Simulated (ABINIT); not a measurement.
# Rb2Te (Fm-3m): a self-consistent loop beyond G0W0, cycle by cycle

Aim: iterate the self-energy on Rb2Te (Fm-3m) and follow the gap from cycle to cycle.

Calculated with ABINIT 10.8.3; LDA and many-body steps on it, plane waves.

## Step 1: The structure

It takes space group Fm-3m (No. 225, cubic). Conventional cell: a = 8.562 Å, b = 8.562 Å, c = 8.562 Å, α = 90.00°, β = 90.00°, γ = 90.00°. Rb has 4 Te at 3.71 Å nearest. Nearest to Te lie 8 Rb at 3.71 Å. Farther neighbours and most contacts between anions are not listed.

The cell and positions are those that the Materials Project relaxed with its own functionals (PBE, PBE+U or r2SCAN), kept fixed. Spin-orbit coupling is left out unless a step names it.

## Step 2: Empty states on the mesh, 2×2×2 mesh, 121 bands

This step: ABINIT 10.8.3; DFT, LDA, plane waves, norm-conserving pseudopotentials.

The sums over transitions need many empty states on a uniform mesh; this step solves for them.

Input file run.abi:

```
acell 3*1.0 Angstrom
rprim 
  0.000000000000 4.281104429000 4.281104429000
  4.281104429000 0.000000000000 4.281104429000
  4.281104429000 4.281104429000 -0.000000000000
ntypat 2
znucl 37 52
natom 3
typat 1 1 2
xred 
  0.250000000000 0.250000000000 0.250000000000
  0.750000000000 0.750000000000 0.750000000000
  0.000000000000 0.000000000000 0.000000000000
pp_dirpath "pseudos"
pseudos "Rb.upf, Te.upf"
ecut 39
ngkpt 2 2 2
nshiftk 1
shiftk 0 0 0
kptopt 1
chksymbreak 0
iscf -2
irdden 1
istwfk *1
nband 121
nbdbuf 10
tolwfr 1e-09
nstep 60
prtvol 0
indata_prefix "in"
outdata_prefix "out"
tmpdata_prefix "tmp"
```

Command:

```sh
$ OMP_NUM_THREADS=1 mpirun -n 8 abinit run.abi > log
```

Numbers of over 12 decimals in the logs are rounded to 6 here.

The program printed:

```text
.Version 10.8.3 of ABINIT. v10.8.2 released Aug 2026.

 Symmetries : space group Fm -3 m (#225); Bravais cF (face-center cubic)
[... echo of the input left out ...]
== DATASET  1 ==================================================================
-   mpi_nproc: 8, omp_nthreads: 1 (-1 if OMP is not activated)
-    --> not optimal distribution: autoparal keyword recommended in input file <--

--- !DatasetInfo
iteration_state: {dtset: 1, }
dimensions: {natom: 3, nkpt: 3, mband: 121, nsppol: 1, nspinor: 1, nspden: 1, mpw: 12339, }
cutoff_energies: {ecut:  39.0, pawecutdg:  -1.0, }
[...]
1.28973    1.29317    1.29317    1.29317    1.32491    1.32491    1.33739    1.33739
   1.33739    1.38192    1.38192    1.38192    1.40373    1.42027    1.42032    1.44650
   1.44663
 prteigrs : prtvol=0 or 1, do not print more k-points.

== END DATASET(S) ==============================================================
================================================================================

 -outvars: echo values of variables after computation  --------
            nband         121
             nkpt           3
          spgroup         225
 [... the other variables as echoed above ...]

 Calculation completed.
```

The job ended after 47 s (8 MPI ranks of Arm Neoverse V2, shared host; peak memory 0.82 GiB; 6.2 min of CPU time).

This step gave:

```yaml
gap: 1.648 eV
k_of_the_valence_top: 0.5, 0.5, 0
k_of_the_conduction_bottom: 0, 0, 0
least_direct_gap: 1.851 eV
k_points_computed: 3
lowest_point_of_the_top_converged_band_above_the_valence_top: 35.89 eV
```

On this mesh the gap is 1.648 eV.

The density comes from a self-consistent run that is not shown.

## Step 3: Screening, 2×2×2 mesh, 111 bands, screening to 87.1 eV

The RPA dielectric matrix is built and inverted for each q.

This step: RPA screening on LDA, plane waves, norm-conserving pseudopotentials.

Edit run.abi of step 2 so:

```diff
@@ -21,10 +21,11 @@
 chksymbreak 0
-iscf -2
-irdden 1
 istwfk *1
-nband 121
-nbdbuf 10
-tolwfr 1e-09
-nstep 60
-prtvol 0
+occopt 1
+irdwfk 1
+optdriver 3
+nband 111
+ecuteps 3.2
+inclvkb 2
+awtr 1
+symchi 1
 indata_prefix "in"
```

The program printed:

```text
.Version 10.8.3 of ABINIT. v10.8.2 released Aug 2026.

 Symmetries : space group Fm -3 m (#225); Bravais cF (face-center cubic)
[... echo of the input left out ...]
== DATASET  1 ==================================================================
-   mpi_nproc: 8, omp_nthreads: 1 (-1 if OMP is not activated)

--- !DatasetInfo
iteration_state: {dtset: 1, }
dimensions: {natom: 3, nkpt: 3, mband: 111, nsppol: 1, nspinor: 1, nspden: 1, mpw: 12339, }
cutoff_energies: {ecut:  39.0, pawecutdg:  -1.0, }
electrons: {nelect:   4.20000000E+01, charge:   0.00000000E+00, occopt:   1.00000000E+00, tsmear:   1.00000000E-02, }

 SCREENING: Calculation of the susceptibility and dielectric matrices

 Based on a program developped by R.W. Godby, V. Olevano, G. Onida, and L. Reining.
 Incorporated in ABINIT by V. Olevano, G.-M. Rignanese, and M. Torrent.
.Using double precision arithmetic ; gwpc =  8

[... cell and pseudopotentials left out ...]
--------------------------------------------------------------------------------

 ==== K-mesh for the wavefunctions ====
 Number of points in the irreducible wedge :     3
[... list of points left out ...]
 Together with 48 symmetry operations and time-reversal symmetry
 yields     8 points in the full Brillouin Zone.

 ==== Q-mesh for the screening function ====
 Number of points in the irreducible wedge :     3
[... list of points left out ...]
 Together with 48 symmetry operations and time-reversal symmetry
 yields     8 points in the full Brillouin Zone.

 setmesh: FFT mesh size selected  =    45x   45x   45
          total number of points  =        91125

 vcoul_init : cutoff-mode = AUXILIARY_FUNCTION
 q-points for optical limit:   1
     1)      0.000010    0.000020    0.000030

- screening: taking advantage of time-reversal symmetry
- Maximum band index for partially occupied states nbvw = 21
- Remaining bands to be divided among processors   nbcw = 90
- Number of bands treated by each node ~11

 Number of electrons calculated from density =   42.0000; Expected =   42.0000
 average of density, n =  0.039660
 r_s =    1.8191
 omega_plasma =   19.2103 [eV]

 calculating chi0 at frequencies [eV] :
  1    0.000000E+00    0.000000E+00
  2    0.000000E+00    1.921026E+01

--------------------------------------------------------------------------------
  q-point number  1        q = ( 0.000000, 0.000000, 0.000000) [r.l.u.]
--------------------------------------------------------------------------------
[... chi0 elements left out ...]
 For q-point:  0.000010 0.000020 0.000030
  dielectric constant =   4.5635
  dielectric constant without local fields =   5.7145

  Average fulfillment of the sum rule on Im[epsilon] for q-point    1 :     50.15  [%]
[... wings left out ...]
  q-point number  2        q = ( 0.500000, 0.000000, 0.000000) [r.l.u.]
--------------------------------------------------------------------------------
[... chi0 elements left out ...]
  Average fulfillment of the sum rule on Im[epsilon] for q-point    2 :     55.38  [%]

 [... 1 further q-points ...]
```

Wall time 9.7 s (8 MPI ranks); peak memory 2.5 GiB; 77 s of CPU time.

Numbers from this step:

```
ε∞ with local fields, on this mesh, along the program's q direction : 4.564
the same without local fields                                       : 5.715
plasma frequency                                                    : 19.21 eV
plane waves in the screening matrix                                 : 283
```

Local fields lower ε∞ by 20 %. On a Γ-centred mesh this coarse the value itself is usually too large, while a short band sum pulls it down.

## Step 4: G0W0

The self-energy is evaluated for the states that the input lists, and the levels follow from it, in one-shot runs by the linearised quasiparticle equation.

This step: G0W0 on LDA, plane waves, norm-conserving pseudopotentials.

Edit run.abi of step 3 so:

```diff
@@ -24,8 +24,17 @@
 irdwfk 1
-optdriver 3
+optdriver 4
 nband 111
+gwcalctyp 0
+ecutsigx 39
+symsigma 1
+nkptgw 2
+kptgw 
+  0.5000000000 0.5000000000 0.0000000000
+  0.0000000000 0.0000000000 0.0000000000
+bdgw 
+  20 23
+  19 24
 ecuteps 3.2
-inclvkb 2
-awtr 1
-symchi 1
+irdscr 1
+ppmodel 1
 indata_prefix "in"
```

The program printed:

```text
.Version 10.8.3 of ABINIT. v10.8.2 released Aug 2026.

 Symmetries : space group Fm -3 m (#225); Bravais cF (face-center cubic)
[... echo of the input left out ...]
== DATASET  1 ==================================================================
-   mpi_nproc: 8, omp_nthreads: 1 (-1 if OMP is not activated)

--- !DatasetInfo
iteration_state: {dtset: 1, }
dimensions: {natom: 3, nkpt: 3, mband: 111, nsppol: 1, nspinor: 1, nspden: 1, mpw: 12339, }
cutoff_energies: {ecut:  39.0, pawecutdg:  -1.0, }
electrons: {nelect:   4.20000000E+01, charge:   0.00000000E+00, occopt:   1.00000000E+00, tsmear:   1.00000000E-02, }

 SIGMA: Calculation of the GW corrections

 Based on a program developped by R.W. Godby, V. Olevano, G. Onida, and L. Reining.
 Incorporated in ABINIT by V. Olevano, G.-M. Rignanese, and M. Torrent.
.Using double precision arithmetic ; gwpc =  8

[... cell and pseudopotentials left out ...]
--------------------------------------------------------------------------------

 ==== K-mesh for the wavefunctions ====
 Number of points in the irreducible wedge :     3
[... list of points left out ...]
 Together with 48 symmetry operations and time-reversal symmetry
 yields     8 points in the full Brillouin Zone.

 ==== Q-mesh for screening function ====
 Number of points in the irreducible wedge :     3
[... list of points left out ...]
 Together with 48 symmetry operations and time-reversal symmetry
 yields     8 points in the full Brillouin Zone.

 vcoul_init : cutoff-mode = AUXILIARY_FUNCTION
 q-points for optical limit:   1
     1)      0.000010    0.000020    0.000030
 setmesh: FFT mesh size selected  =    72x   72x   72
          total number of points  =       373248

 Number of electrons calculated from density =   42.0000; Expected =   42.0000
 average of density, n =  0.039660
 r_s =    1.8191
 omega_plasma =   19.2103 [eV]

 === KS Band Gaps ===
  >>>> For spin  1
   Minimum direct gap =   1.8515 [eV], located at k-point      :   0.0000  0.0000  0.0000
   Fundamental gap    =   1.6480 [eV], Top of valence bands at :   0.5000  0.5000  0.0000
                                       Bottom of conduction at :   0.0000  0.0000  0.0000
 SIGMA fundamental parameters:
 PLASMON POLE MODEL  1
 number of plane-waves for SigmaX                12339
 number of plane-waves for SigmaC and W            283
 number of plane-waves for wavefunctions         12339
 number of bands                                   111
 number of independent spin polarizations            1
 number of spinorial components                      1
 number of k-points in IBZ                           3
 number of q-points in IBZ                           3
 number of symmetry operations                      48
 number of k-points in BZ                            8
 number of q-points in BZ                            8
 number of frequencies for dSigma/dE                 9
 frequency step for dSigma/dE [eV]                0.25
 number of omega for Sigma on real axis              0
 max omega for Sigma on real axis  [eV]           0.00
 zcut for avoiding poles [eV]                     0.10

 EPSILON^-1 parameters (SCR file):
 dimension of the eps^-1 matrix on file            283
 dimension of the eps^-1 matrix used               283
 number of plane-waves for wavefunctions         12339
 number of bands                                   111
 number of q-points in IBZ                           3
 number of frequencies                               2
 number of real frequencies                          1
 number of imag frequencies                          1

 matrix elements of self-energy operator (all in [eV])

 Perturbative Calculation

--- !SelfEnergy_ee
iteration_state: {dtset: 1, }
kpoint     : [   0.500,    0.500,    0.000, ]
spin       : 1
KS_gap     :    2.845
QP_gap     :    3.822
Delta_QP_KS:    0.977
data: !SigmaeeData |
     Band     E0 <VxcDFT>   SigX SigC(E0)      Z dSigC/dE  Sig(E)    E-E0       E
       20   0.338 -11.563 -13.529   1.505   0.792  -0.262 -11.928  -0.365  -0.027
       21   0.338 -11.563 -13.529   1.505   0.792  -0.262 -11.928  -0.365  -0.027
       22   3.183  -5.514  -2.124  -2.657   0.835  -0.198  -4.903   0.612   3.795
       23   4.109  -7.358  -3.084  -2.921   0.825  -0.212  -6.242   1.116   5.225

--- !SelfEnergy_ee
iteration_state: {dtset: 1, }
kpoint     : [   0.000,    0.000,    0.000, ]
spin       : 1
KS_gap     :    1.852
QP_gap     :    3.036
Delta_QP_KS:    1.185
data: !SigmaeeData |
     Band     E0 <VxcDFT>   SigX SigC(E0)      Z dSigC/dE  Sig(E)    E-E0       E
       19   0.135 -11.127 -13.066   1.469   0.792  -0.262 -11.499  -0.372  -0.237
       20   0.135 -11.127 -13.066   1.469   0.792  -0.262 -11.499  -0.372  -0.237
       21   0.135 -11.127 -13.066   1.469   0.792  -0.262 -11.499  -0.372  -0.237
       22   1.987  -6.487  -2.827  -2.684   0.833  -0.201  -5.674   0.813   2.799
       23   4.592  -7.471  -3.104  -2.902   0.825  -0.212  -6.262   1.209   5.800
       24   4.592  -7.471  -3.104  -2.902   0.825  -0.212  -6.262   1.209   5.800

== END DATASET(S) ==============================================================
================================================================================

 -outvars: echo values of variables after computation  --------
           etotal      0.0000000000E+00
            nband         111
             nkpt           3
          spgroup         225
 [... the other variables as echoed above ...]

 Calculation completed.
```

Wall time 5.8 s (8 MPI ranks); peak memory 2.8 GiB.

Numbers from this step:

```yaml
g0w0_gap_on_the_points_computed: 2.826 eV
starting_gap_on_the_mesh: 1.648 eV
k_of_the_valence_top: 0.5, 0.5, 0
k_of_the_conduction_bottom: 0, 0, 0
z_at_the_valence_top: 0.792
z_at_the_conduction_bottom: 0.833
least_direct_g0w0_gap_on_the_computed_points: 3.036 eV
```

The gap on the mesh goes from 1.65 eV to 2.83 eV, a correction of +1.18 eV.

## Step 5: QSGW, cycle 1

This step: QSGW on LDA, plane waves, norm-conserving pseudopotentials.

Edit run.abi of step 4 so:

```diff
@@ -26,12 +26,14 @@
 nband 111
-gwcalctyp 0
+gwcalctyp 28
 ecutsigx 39
-symsigma 1
-nkptgw 2
+symsigma 0
+nkptgw 3
 kptgw 
+  0.0000000000 0.0000000000 0.0000000000
+  0.5000000000 0.0000000000 0.0000000000
   0.5000000000 0.5000000000 0.0000000000
-  0.0000000000 0.0000000000 0.0000000000
 bdgw 
-  20 23
-  19 24
+  12 27
+  12 27
+  12 27
 ecuteps 3.2
@@ -39,2 +41,3 @@
 ppmodel 1
+rhoqpmix 0.3
 indata_prefix "in"
```

The program printed:

```text
.Version 10.8.3 of ABINIT. v10.8.2 released Aug 2026.

 Symmetries : space group Fm -3 m (#225); Bravais cF (face-center cubic)
[... echo of the input left out ...]
== DATASET  1 ==================================================================
-   mpi_nproc: 8, omp_nthreads: 1 (-1 if OMP is not activated)

--- !DatasetInfo
iteration_state: {dtset: 1, }
dimensions: {natom: 3, nkpt: 3, mband: 111, nsppol: 1, nspinor: 1, nspden: 1, mpw: 12339, }
cutoff_energies: {ecut:  39.0, pawecutdg:  -1.0, }
electrons: {nelect:   4.20000000E+01, charge:   0.00000000E+00, occopt:   1.00000000E+00, tsmear:   1.00000000E-02, }

 SIGMA: Calculation of the GW corrections

 Based on a program developped by R.W. Godby, V. Olevano, G. Onida, and L. Reining.
 Incorporated in ABINIT by V. Olevano, G.-M. Rignanese, and M. Torrent.
.Using double precision arithmetic ; gwpc =  8

[... cell and pseudopotentials left out ...]
--------------------------------------------------------------------------------

 ==== K-mesh for the wavefunctions ====
 Number of points in the irreducible wedge :     3
[... list of points left out ...]
 Together with 48 symmetry operations and time-reversal symmetry
 yields     8 points in the full Brillouin Zone.

 ==== Q-mesh for screening function ====
 Number of points in the irreducible wedge :     3
[... list of points left out ...]
 Together with 48 symmetry operations and time-reversal symmetry
 yields     8 points in the full Brillouin Zone.

 vcoul_init : cutoff-mode = AUXILIARY_FUNCTION
 q-points for optical limit:   1
     1)      0.000010    0.000020    0.000030
 setmesh: FFT mesh size selected  =    72x   72x   72
          total number of points  =       373248

 Number of electrons calculated from density =   42.0000; Expected =   42.0000
[...]
--- !SelfEnergy_ee
iteration_state: {dtset: 1, }
kpoint     : [   0.500,    0.000,    0.000, ]
spin       : 1
KS_gap     :    3.621
QP_gap     :    5.274
Delta_QP_KS:    1.654
data: !SigmaeeData |
     Band     E_DFT   <VxcDFT>   E(N-1)  <Hhartree>   SigX  SigC[E(N-1)]    Z     dSigC/dE  Sig[E(N)]  DeltaE  E(N)_pert E(N)_diago
[...]
--- !SelfEnergy_ee
iteration_state: {dtset: 1, }
kpoint     : [   0.500,    0.500,    0.000, ]
spin       : 1
KS_gap     :    2.845
QP_gap     :    4.039
Delta_QP_KS:    1.194
data: !SigmaeeData |
     Band     E_DFT   <VxcDFT>   E(N-1)  <Hhartree>   SigX  SigC[E(N-1)]    Z     dSigC/dE  Sig[E(N)]  DeltaE  E(N)_pert E(N)_diago
[...]
26     6.383    -6.903     6.383    13.285    -2.496    -3.140     1.000     0.000    -5.636     1.266     7.649     7.655
       27     6.383    -6.903     6.383    13.285    -2.496    -3.140     1.000     0.000    -5.637     1.266     7.649     7.656

 New Fermi energy :        5.222592E-02 Ha ,    1.421140E+00 eV

 === QP Band Gaps ===
  >>>> For spin  1
   Minimum direct gap =   3.3050 [eV], located at k-point      :   0.0000  0.0000  0.0000
   Fundamental gap    =   3.0983 [eV], Top of valence bands at :   0.5000  0.5000  0.0000
                                       Bottom of conduction at :   0.0000  0.0000  0.0000

 writing QP data on file : out_QPS

 Convergence of QP corrections
 >>>>> For spin  1 <<<<<
.  kptgw no:  1; Maximum DeltaE = (  31.431  31.547) for band index:  1
.  kptgw no:  2; Maximum DeltaE = (  -0.469  -0.000) for band index:  5
.  kptgw no:  3; Maximum DeltaE = (   0.220  -0.017) for band index:  2

== END DATASET(S) ==============================================================
================================================================================

 -outvars: echo values of variables after computation  --------
           etotal      0.0000000000E+00
            nband         111
             nkpt           3
          spgroup         225
 [... the other variables as echoed above ...]

 Calculation completed.
```

Wall time 20 s (8 MPI ranks); peak memory 5.2 GiB.

This step gave:

```yaml
quasiparticle_gap_on_the_points_computed: 3.098 eV
gap_of_the_density_functional_on_the_mesh: 1.648 eV
k_of_the_valence_top: 0.5, 0.5, 0
k_of_the_conduction_bottom: 0, 0, 0
z_at_the_valence_top: 1
z_at_the_conduction_bottom: 1
least_direct_quasiparticle_gap_on_the_computed_points: 3.305 eV
```

Against G0W0 in ABINIT (2×2×2 mesh, 111 bands, screening to 87.1 eV, Godby-Needs plasmon pole), the gap moves by +0.272 eV.

(Continued in part 2 of 3.)

[Paths, hosts, dates, memory and timing lines, banners, echoed tables and standing remarks are left out of the program output.]

[Logs are printed without paths, hosts, clocks, repeated set-up lines and the standing remarks that a program may print on its own settings, such as how far it seeks lower states.]

[Runs of the session that timed out or met a known fault of the program may be left out.]

[Hosts, paths, dates, database ids (printed as entryN), source tags and the programs' standing remarks are cut or masked in the printed files.]

[G0W0 gaps are taken among the corrected bands and points alone; a level outside them can change the order at an edge.]

[Where the unnamed code stands beside ABINIT at settings called matched, ABINIT's density can come from a denser mesh and the files from another edition; pairs whose starting gaps differed by over 0.03 eV were left out, so agreement reads better than it is.]
